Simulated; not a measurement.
## The (100) face of bcc W (10-atom slab): surface electronic structure

How far below the vacuum do the levels of the (100) face of bcc W (10-atom slab) lie, and where along the normal do they sit? Spin–orbit coupling is left out of the bands unless a step names it.

From the literature, measured:
- Band energy, fourth peak, energy below Fermi level (Ref. 1): 1.5 eV (field emission energy spectroscopy; clean tungsten facet, earlier experiment; seen only in Ref. 1; low-energy tail dominates there in Ref. 2; literature value, positive below Fermi level). Quoted in “Surface States and Resonances in Field Emission from Low Index Facets of Clean Tungsten”, 2001, arxiv:cond-mat/0105500.

Program: an electronic-structure code. Level of theory: DFT, PBEsol, plane-wave PAW, default files, scalar-relativistic. Results are calculated unless marked as measured.

**1. The structure**

The cell holds 10 atoms: 10 W. Cell: a = 3.165 Å, b = 3.165 Å, c = 30.241 Å, α = 90.0°, β = 90.0°, γ = 90.0°. It derives from W. How the cell was made: stoichiometric; both faces alike. Regions: L1, 1 atom (1 W); L2, 1 atom (1 W); L3, 1 atom (1 W); mid, 2 atoms (2 W); rest, 5 atoms (5 W). Vacuum lies along c.

**2. Relaxation**

Levels and vacuum steps follow bond lengths, so the atoms are relaxed first. 4 atoms are held to stand for the bulk.

File input.yaml:

```yaml
crystal:
  lattice:
    - [3.16469, 0.0, 0.0]
    - [0.0, 3.16469, 0.0]
    - [0.0, 0.0, 30.241105]
  atoms:
    - { symbol: W, position: [1.0, 1.0, 0.735459402] }
    - { symbol: W, position: [0.5, 0.5, 0.68313509] }
    - { symbol: W, position: [1.0, 1.0, 0.630810779] }
    - { symbol: W, position: [0.5, 0.5, 0.578486467] }
    - { symbol: W, position: [1.0, 1.0, 0.526162156] }
    - { symbol: W, position: [0.5, 0.5, 0.473837844] }
    - { symbol: W, position: [1.0, 1.0, 0.421513533] }
    - { symbol: W, position: [0.5, 0.5, 0.369189221] }
    - { symbol: W, position: [1.0, 1.0, 0.31686491] }
    - { symbol: W, position: [0.5, 0.5, 0.264540598] }
kpoints:
  mp_grid: { grid: [10, 10, 1] }
scf:
  occupations: { method: fermi_dirac, width: 0.05 }
  n_extra_bands: 10
hamiltonian:
  xc: pbesol
  pseudopotentials: { kind: paw }
output:
  forces: true
  write_potential: true
  volumetric_format: []
relax:
  f_tol: 0.03
  max_steps: 45
  constraints: [{ sites: [3, 4, 5, 6] }]
```

Started as:

```console
$ dft run input.yaml --threads 4 --pin off --max-ram 12288MiB --backend cpu --events-out ev --progress --plain --runs-dir out
```

Numbers of over 12 decimals in the logs are rounded to 6 here.

The log of the run:

```text
scf.n_extra_bands = 10 over 70 filled bands (N_el = 140.0): the run solves 80 bands
Engine: dft, aarch64-unknown-linux-gnu
Pseudopotentials: kind: paw
Pseudopotential: W, paw, valence charge 14, recommended cutoff 420 eV (normal), W.paw
Functional definition: PBEsol
  exchange = pbesol_x
  correlation = pbesol_c
Crystal: 10 atoms, lattice volume = 302.873 Å³
Basis set: ecut = 420 eV, 5941 PW (Γ), exchange–correlation on 48×48×432 points (8 copies of the dense FFT grid, shifted against one another)
Bands: 80, of which v1, the nominal top of the filled ones, is band 70 counted from 1 (69 counted from 0)
Symmetry: 16 space group operations
Space group: P4/nmm (ITA 129), of the structure as read, at distance tolerance 6.7e-5 Å
k-points: 21 of 100
Non-local potential: W, projectors of the file, l = 0: 3, l = 1: 2, l = 2: 2, l = 3: 1
PAW form: soft (Blöchl's): semilocal exchange-correlation on the pseudo side does not see the compensation charge
PAW frozen core: W, regenerated for the run's functional, and the local potential with it (the file was generated under x = pbe(κ = 0.804, μ = 0.219515), c = pbe(β = 0.066725))
PAW one-centre angular grid: W, 590 points (default); XC on 64 Gauss nodes
Initial density: superposition of atomic densities (neutral atoms: chi_scale 0, normalization atom), corrected by the library's trained network
Initial wavefunctions: pseudopotential atomic-orbital guess
Functional: x = pbesol(κ = 0.804, μ = 0.123457), c = pbesol(β = 0.046)
SCF iter   1: F=—  HF=-102559.880430 eV  |F-HF|=—  |Δ(HF+E_count)|=         —  Δρ=6.57e-3  dr2=1.54e0  ethr=1.77e-3  ⟨swp⟩=8.5  Hψ=7751  notcnv=0  defer=1
preconditioner: auto → LDOS  [metal: Δε(μ)=0.029 eV  Ē_g=4.337 eV  σ=0.050 eV  W_gap=0.14  n_scr=74 (ndim 8)  ℏωp=16.5 eV  f_vac=0.414  D(μ)=7.87/eV (n_scr^D=56)  β→1.0]
SCF iter   2: F=—  HF=-102559.855238 eV  |F-HF|=—  |Δ(HF+E_count)|=   2.52e-2  Δρ=4.58e-3  dr2=3.96e-1  ethr=1.10e-3  ⟨swp⟩=2.6  Hψ=2318  notcnv=0  defer=19
SCF iter   3: F=—  HF=-102559.834260 eV  |F-HF|=—  |Δ(HF+E_count)|=   2.10e-2  Δρ=1.89e-3  dr2=3.43e-2  ethr=2.83e-4  ⟨swp⟩=2.9  Hψ=2443  notcnv=0  defer=20
SCF iter   4: F=—  HF=-102559.831052 eV  |F-HF|=—  |Δ(HF+E_count)|=   3.21e-3  Δρ=5.21e-4  dr2=9.35e-4  ethr=2.45e-5  ⟨swp⟩=2.8  Hψ=2542  notcnv=0  defer=20
SCF iter   5: F=—  HF=-102559.831722 eV  |F-HF|=—  |Δ(HF+E_count)|=   6.70e-4  Δρ=1.95e-4  dr2=1.22e-4  ethr=6.68e-7  ⟨swp⟩=3.0  Hψ=2644  notcnv=0  defer=20
SCF iter   6: F=-102559.831779 eV  HF=-102559.831778 eV  |F-HF|=1.14e-6  |Δ(HF+E_count)|=   5.63e-5  Δρ=6.24e-5  dr2=1.86e-5  ethr=1.61e-8  ⟨swp⟩=13.8  Hψ=17703  notcnv=0
SCF 1 converged in 6 iterations: F = -102559.831779 eV  dr2 = 1.86e-5
  greatest PAW one-centre occupation: 1.000 electrons in one spin orbital (limit 2), on the W atom at site 8 (counted from 0), in its partial waves of l = 0
relax step   1: F+E_penalty+E_count = -102559.83177939 eV  Δ(F+E_penalty+E_count) = +0.000e0 eV  max|allowed force component| = 1.943e0 eV/Å  Δτ_max = 0.0000 Å  (6 SCF iters, dr2 threshold 2.25e-5 eV, accepted)
Initial density: handed on by an earlier stage of this run
Initial wavefunctions: those handed on with the density
iter 1 solved again at ethr=1.37e-3 eV; its pass at ethr=3.10e-3 eV (dr2=1.92e0 eV) is discarded
SCF iter   1: F=—  HF=-102560.223333 eV  |F-HF|=—  |Δ(HF+E_count)|=         —  Δρ=1.36e-2  dr2=2.03e0  ethr=1.37e-3  ⟨swp⟩=1.4  Hψ=6754  notcnv=0  defer=5
preconditioner: auto → LDOS  [metal: Δε(μ)=0.041 eV  Ē_g=4.526 eV  σ=0.050 eV  W_gap=0.20  n_scr=74 (ndim 8)  ℏωp=16.5 eV  f_vac=0.429  D(μ)=7.15/eV (n_scr^D=38)  β→1.0]
SCF iter   2: F=—  HF=-102560.120449 eV  |F-HF|=—  |Δ(HF+E_count)|=   1.03e-1  Δρ=7.06e-3  dr2=6.19e-1  ethr=1.37e-3  ⟨swp⟩=3.8  Hψ=3112  notcnv=0  defer=18
SCF iter   3: F=—  HF=-102560.054688 eV  |F-HF|=—  |Δ(HF+E_count)|=   6.58e-2  Δρ=2.00e-3  dr2=5.30e-2  ethr=4.42e-4  ⟨swp⟩=3.4  Hψ=2756  notcnv=0  defer=29
SCF iter   4: F=—  HF=-102560.049309 eV  |F-HF|=—  |Δ(HF+E_count)|=   5.38e-3  Δρ=5.55e-4  dr2=2.74e-3  ethr=3.79e-5  ⟨swp⟩=3.0  Hψ=2777  notcnv=0  defer=31
SCF iter   5: F=—  HF=-102560.049020 eV  |F-HF|=—  |Δ(HF+E_count)|=   2.89e-4  Δρ=1.99e-4  dr2=3.77e-4  ethr=1.96e-6  ⟨swp⟩=2.7  Hψ=2721  notcnv=0  defer=30
SCF iter   6: F=-102560.049067 eV  HF=-102560.049067 eV  |F-HF|=2.89e-7  |Δ(HF+E_count)|=   4.63e-5  Δρ=7.76e-5  dr2=2.47e-5  ethr=7.14e-8  ⟨swp⟩=14.3  Hψ=18201  notcnv=0
SCF 2 converged in 6 iterations: F = -102560.049067 eV  dr2 = 2.47e-5
  Residual-converged pass: ⟨swp⟩=1.0  Hψ=1764  notcnv=0  max |occ|·‖R‖ = 7.1e-9 eV (tolerance 1.0e-8 eV)  dr2=2.47e-5  dr2_onsite=3.67e-7  max |Δocc| = 6.6e-11
  greatest PAW one-centre occupation: 1.000 electrons in one spin orbital (limit 2), on the W atom at site 7 (counted from 0), in its partial waves of l = 0
relax step   2: F+E_penalty+E_count = -102560.04906705 eV  Δ(F+E_penalty+E_count) = -2.173e-1 eV  max|allowed force component| = 1.701e0 eV/Å  Δτ_max = 0.1989 Å  (6 SCF iters, dr2 threshold 1.00e-4 eV, accepted)
SCF iter   1: F=—  HF=-102560.455009 eV  |F-HF|=—  |Δ(HF+E_count)|=         —  Δρ=1.64e-2  dr2=9.53e0  ethr=3.10e-3  ⟨swp⟩=6.0  Hψ=4287  notcnv=0  defer=7
preconditioner: auto → LDOS  [metal: Δε(μ)=0.015 eV  Ē_g=4.567 eV  σ=0.050 eV  W_gap=0.08  n_scr=74 (ndim 8)  ℏωp=16.5 eV  f_vac=0.433  D(μ)=10.04/eV (n_scr^D=74)  β→1.0]
SCF iter   2: F=—  HF=-102560.232900 eV  |F-HF|=—  |Δ(HF+E_count)|=   2.22e-1  Δρ=4.34e-3  dr2=5.37e-1  ethr=3.10e-3  ⟨swp⟩=1.1  Hψ=1978  notcnv=0  defer=13
SCF iter   3: F=—  HF=-102560.233029 eV  |F-HF|=—  |Δ(HF+E_count)|=   1.30e-4  Δρ=3.95e-3  dr2=1.79e-1  ethr=3.84e-4  ⟨swp⟩=3.0  Hψ=2620  notcnv=0  defer=19
SCF iter   4: F=—  HF=-102560.210205 eV  |F-HF|=—  |Δ(HF+E_count)|=   2.28e-2  Δρ=1.02e-3  dr2=1.02e-2  ethr=1.28e-4  ⟨swp⟩=2.5  Hψ=2761  notcnv=0  defer=19
SCF iter   5: F=—  HF=-102560.209486 eV  |F-HF|=—  |Δ(HF+E_count)|=   7.19e-4  Δρ=2.64e-4  dr2=4.84e-4  ethr=7.28e-6  ⟨swp⟩=2.8  Hψ=2707  notcnv=0  defer=19
SCF iter   6: F=-102560.209472 eV  HF=-102560.209486 eV  |F-HF|=1.31e-5  |Δ(HF+E_count)|=   7.80e-7  Δρ=7.42e-5  dr2=4.10e-5  ethr=7.14e-8  ⟨swp⟩=14.3  Hψ=18764  notcnv=0
SCF 3 converged in 6 iterations: F = -102560.209472 eV  dr2 = 4.10e-5
  Residual-converged pass: ⟨swp⟩=1.0  Hψ=1764  notcnv=0  max |occ|·‖R‖ = 7.1e-9 eV (tolerance 1.0e-8 eV)  dr2=4.10e-5  dr2_onsite=2.12e-7  max |Δocc| = 1.8e-10
  greatest PAW one-centre occupation: 1.000 electrons in one spin orbital (limit 2), on the W atom at site 5 (counted from 0), in its partial waves of l = 0
relax step   3: F+E_penalty+E_count = -102560.20947245 eV  Δ(F+E_penalty+E_count) = -1.604e-1 eV  max|allowed force component| = 4.224e-1 eV/Å  Δτ_max = 0.1651 Å  (6 SCF iters, dr2 threshold 1.00e-4 eV, accepted)
iter 1 solved again at ethr=1.67e-3 eV; its pass at ethr=3.10e-3 eV (dr2=2.34e0 eV) is discarded
SCF iter   1: F=—  HF=-102560.333921 eV  |F-HF|=—  |Δ(HF+E_count)|=         —  Δρ=9.53e-3  dr2=2.42e0  ethr=1.67e-3  ⟨swp⟩=1.2  Hψ=5498  notcnv=0  defer=11
preconditioner: auto → LDOS  [metal: Δε(μ)=0.016 eV  Ē_g=4.448 eV  σ=0.050 eV  W_gap=0.08  n_scr=74 (ndim 8)  ℏωp=16.5 eV  f_vac=0.426  D(μ)=7.20/eV (n_scr^D=38)  β→1.0]
SCF iter   2: F=—  HF=-102560.278259 eV  |F-HF|=—  |Δ(HF+E_count)|=   5.57e-2  Δρ=4.62e-3  dr2=2.55e-1  ethr=1.67e-3  ⟨swp⟩=2.4  Hψ=2159  notcnv=0  defer=11
SCF iter   3: F=—  HF=-102560.262670 eV  |F-HF|=—  |Δ(HF+E_count)|=   1.56e-2  Δρ=3.04e-3  dr2=1.19e-1  ethr=1.82e-4  ⟨swp⟩=3.3  Hψ=2951  notcnv=0  defer=22
SCF iter   4: F=—  HF=-102560.252767 eV  |F-HF|=—  |Δ(HF+E_count)|=   9.90e-3  Δρ=7.03e-4  dr2=9.21e-3  ethr=8.50e-5  ⟨swp⟩=2.0  Hψ=2215  notcnv=0  defer=20
SCF iter   5: F=—  HF=-102560.252241 eV  |F-HF|=—  |Δ(HF+E_count)|=   5.26e-4  Δρ=2.97e-4  dr2=1.07e-3  ethr=6.58e-6  ⟨swp⟩=2.1  Hψ=2301  notcnv=0  defer=18
SCF iter   6: F=—  HF=-102560.252165 eV  |F-HF|=—  |Δ(HF+E_count)|=   7.61e-5  Δρ=6.26e-5  dr2=4.28e-5  ethr=7.65e-7  ⟨swp⟩=2.1  Hψ=2259  notcnv=0  defer=18
SCF iter   7: F=-102560.252157 eV  HF=-102560.252160 eV  |F-HF|=3.64e-6  |Δ(HF+E_count)|=   4.30e-6  Δρ=2.84e-5  dr2=6.68e-6  ethr=7.96e-9  ⟨swp⟩=16.0  Hψ=18745  notcnv=0
SCF 4 converged in 7 iterations: F = -102560.252157 eV  dr2 = 6.68e-6
relax step   4: F+E_penalty+E_count = -102560.25215668 eV  Δ(F+E_penalty+E_count) = -4.268e-2 eV  max|allowed force component| = 1.060e-1 eV/Å  Δτ_max = 0.0874 Å  (7 SCF iters, dr2 threshold 1.12e-5 eV, accepted)
SCF iter   1: F=—  HF=-102560.254018 eV  |F-HF|=—  |Δ(HF+E_count)|=         —  Δρ=1.14e-3  dr2=2.68e-2  ethr=2.99e-4  ⟨swp⟩=2.7  Hψ=2441  notcnv=0  defer=20
preconditioner: auto → LDOS  [metal: Δε(μ)=0.046 eV  Ē_g=4.487 eV  σ=0.050 eV  W_gap=0.23  n_scr=74 (ndim 8)  ℏωp=16.5 eV  f_vac=0.427  D(μ)=7.50/eV (n_scr^D=48)  β→1.0]
SCF iter   2: F=—  HF=-102560.253552 eV  |F-HF|=—  |Δ(HF+E_count)|=   4.66e-4  Δρ=6.71e-4  dr2=5.72e-3  ethr=1.91e-5  ⟨swp⟩=2.0  Hψ=2360  notcnv=0  defer=18
SCF iter   3: F=—  HF=-102560.253126 eV  |F-HF|=—  |Δ(HF+E_count)|=   4.26e-4  Δρ=3.53e-4  dr2=1.63e-3  ethr=4.09e-6  ⟨swp⟩=2.4  Hψ=2373  notcnv=0  defer=18
SCF iter   4: F=—  HF=-102560.252976 eV  |F-HF|=—  |Δ(HF+E_count)|=   1.50e-4  Δρ=5.88e-5  dr2=6.07e-5  ethr=1.16e-6  ⟨swp⟩=2.3  Hψ=2350  notcnv=0  defer=18
SCF iter   5: F=—  HF=-102560.253387 eV  |F-HF|=—  |Δ(HF+E_count)|=   4.11e-4  Δρ=3.36e-5  dr2=1.25e-5  ethr=4.34e-8  ⟨swp⟩=2.1  Hψ=2355  notcnv=0  defer=18
SCF iter   6: F=—  HF=-102560.253386 eV  |F-HF|=—  |Δ(HF+E_count)|=   5.01e-7  Δρ=7.60e-6  dr2=4.29e-7  ethr=8.90e-9  ⟨swp⟩=2.1  Hψ=2386  notcnv=0  defer=18
SCF iter   7: F=—  HF=-102560.253386 eV  |F-HF|=—  |Δ(HF+E_count)|=   6.22e-8  Δρ=4.47e-6  dr2=1.48e-7  ethr=7.14e-11  ⟨swp⟩=13.4  Hψ=14671  notcnv=0
SCF iter   8: F=-102560.253386 eV  HF=-102560.253386 eV  |F-HF|=1.65e-8  |Δ(HF+E_count)|=   4.22e-9  Δρ=1.27e-6  dr2=9.67e-9  ethr=7.14e-11  ⟨swp⟩=11.7  Hψ=12484  notcnv=0
SCF 5 converged in 8 iterations: F = -102560.253386 eV  dr2 = 9.67e-9
relax step   5: F+E_penalty+E_count = -102560.25338637 eV  Δ(F+E_penalty+E_count) = -1.230e-3 eV  max|allowed force component| = 1.134e-2 eV/Å  Δτ_max = 0.0142 Å  (8 SCF iters, accepted)
NSCF: frozen V_eff on 21 k-points
the band table was solved once a step of the walk had ended and its energy, with any forces and stress, was formed, with the checks that follow a solve (8101 applications of the Hamiltonian). They found nothing against the state; the energy, forces and stress were not computed again (output.eigenvalues in the input reference)
WARN: The output density's exchange-correlation potential varies sharply where the density is thin. Do not read a vacuum level from v_tot or v_xc, or from such a field of the output density. On a cell that repeats whose density bears no net charge and no dipole along the vacuum's axis use v_es (v_loc + v_h of the components); under efield.dipole_correction with no amplitude use v_es + v_field, which holds any externa [...]
SCF converged after 8 iterations
Free energy (F): -102560.253386 eV
Harris-Foulkes:  -102560.253386 eV  (|F-HF|=1.65e-8)
Internal energy: -102560.190991 eV  (E = F + TS)
E sigma→0 (E₀):  -102560.222189 eV
Entropy (-TS):   -0.062395 eV (-6.240 meV/atom)
Fermi energy:    9.716590 eV
--- Per-component energies (eV) ---
  E_band       = -2586.294892
  E_kinetic    = 4498.051995
  E_local      = -215647.971135  (includes V_loc(G=0)·N_el)
  E_nonlocal   = 37.394770
  E_hartree    = 106089.063134
  E_xc         = -2646.942504
  E_vxc        = -2379.575983  (∫ρ·V_xc dr)
  E_paw        = -84361.791846  (= ΣΔE_a)
  E_vpaw       = -1272.348246  (= ΣTr[D̂ρ^β])
  E_aug_tail   = -0.000601  (compensation charges beyond the density's cutoff)
  E_ewald      = 89469.787274
  E_core_change = 2.217922  (= ΣΔE_core)
  E_smearing   = -0.062395  (= −TS)
  E_closure    = -0.000000  (closes the sum)
  Σ components = -102560.253386   (vs F -102560.253386, Δ=0.00e0)
--- Forces (eV/Å), atoms counted from 1 ---
  atom   1  W      0.00000000    -0.00000000     0.01134038
  atom   2  W     -0.00000000     0.00000000    -0.01080761
  atom   3  W      0.00000000    -0.00000000    -0.00291558
  atom   4  W      0.00000000     0.00000000    -0.15637943
  atom   5  W      0.00000000     0.00000000    -0.14232161
  atom   6  W      0.00000000     0.00000000     0.14232161
  atom   7  W      0.00000000     0.00000000     0.15637943
  atom   8  W      0.00000000     0.00000000     0.00291558
  atom   9  W     -0.00000000     0.00000000     0.01080761
  atom  10  W      0.00000000     0.00000000    -0.01134038
  max |Σ_I F_I| component: 1.21e-17 eV/Å
--- Band table (eV; the first three rows and the last of 21) ---
  k-point 0: bands = [... 66 lower, 9.1639, 9.1820, 9.3903, 9.3903, 9.5206, 9.5272, 9.8307, 9.8782, ... 6 higher]
  k-point 1: bands = [... 66 lower, 9.2478, 9.2624, 9.4077, 9.5081, 9.7486, 9.8551, 9.8654, 10.0530, ... 6 higher]
  k-point 2: bands = [... 66 lower, 9.0419, 9.0659, 9.2370, 9.9019, 10.0426, 10.1648, 10.3045, 10.4353, ... 6 higher]
  k-point 20: bands = [... 66 lower, 9.9219, 9.9219, 11.5814, 11.5814, 11.8111, 11.8111, 11.8776, 11.8776, ... 6 higher]
--- Relaxed structure (5 steps of the walk, 5 accepted, 0 SCFs on fresh bases) ---
  F+E_penalty+E_count = -102560.25338637 eV   max|allowed force component| = 1.134e-2 eV/Å
  atoms:
    - { symbol: W, position: [1.0, 1.0, 0.729058] }
    - { symbol: W, position: [0.5, 0.5, 0.683255] }
    - { symbol: W, position: [1.0, 1.0, 0.630013] }
    - { symbol: W, position: [0.5, 0.5, 0.578486467] }
    - { symbol: W, position: [1.0, 1.0, 0.526162156] }
    - { symbol: W, position: [0.5, 0.5, 0.473838] }
    - { symbol: W, position: [1.0, 1.0, 0.421514] }
    - { symbol: W, position: [0.5, 0.5, 0.369987] }
    - { symbol: W, position: [1.0, 1.0, 0.316745] }
    - { symbol: W, position: [0.5, 0.5, 0.270942] }
```

The job ended after 35 s (4 threads of Arm Neoverse V2, shared host; peak memory 1 GiB).

Relaxation path:

```
step  energy less that of the first step (eV)  largest force component (eV/Å)
   1                                   0.0000                          1.9433
   2                                  -0.2173                          1.7008
   3                                  -0.3777                          0.4224
   4                                  -0.4204                          0.1060
   5                                  -0.4216                          0.0113
```

The run keeps the 16 symmetry operations that it works with, so distortions that break them were not tested.

The atoms that moved most (Å):

```
atom     dx     dy      dz  length
 W10  0.000  0.000   0.194   0.194
  W1  0.000  0.000  -0.194   0.194
  W3  0.000  0.000  -0.024   0.024
  W8  0.000  0.000   0.024   0.024
```

The relaxed structure:

```cif
data_structure
_symmetry_space_group_name_H-M 'P 1'
_symmetry_Int_Tables_number 1
_cell_length_a 3.1647
_cell_length_b 3.1647
_cell_length_c 30.2411
_cell_angle_alpha 90.000
_cell_angle_beta 90.000
_cell_angle_gamma 90.000
_cell_volume 302.87
loop_
_atom_site_label
_atom_site_type_symbol
_atom_site_fract_x
_atom_site_fract_y
_atom_site_fract_z
_atom_site_occupancy
W1 W 0.00000 0.00000 0.72906 1
W2 W 0.50000 0.50000 0.68326 1
W3 W 0.00000 0.00000 0.63001 1
W4 W 0.50000 0.50000 0.57849 1
W5 W 0.00000 0.00000 0.52616 1
W6 W 0.50000 0.50000 0.47384 1
W7 W 0.00000 0.00000 0.42151 1
W8 W 0.50000 0.50000 0.36999 1
W9 W 0.00000 0.00000 0.31674 1
W10 W 0.50000 0.50000 0.27094 1
```

This step gave:

- free energy: -102560.2534 eV
- energy at zero smearing: -102560.2222 eV
- smearing term TS: 0.06240 eV
- Fermi energy: 9.717 eV
- symmetry operations: 16
- work function, upper face: 4.242 eV
- work function, lower face: 4.242 eV

The relaxation ends 42 meV an atom lower, with a largest force component of 0.011 eV/Å on the free atoms.

(Part 1 of 3 ends here.)

[Logs are printed without paths, hosts, clocks, repeated set-up lines and the standing remarks that a program may print on its own settings, such as how far it seeks lower states.]

[Hosts, paths, dates, database ids (printed as entryN), source tags and the programs' standing remarks are cut or masked in the printed files.]

[Maps of the electrostatic potential energy from the program leave out the sawtooth potential of an applied field or a dipole correction, so their vacuum need not be flat; work functions include it.]
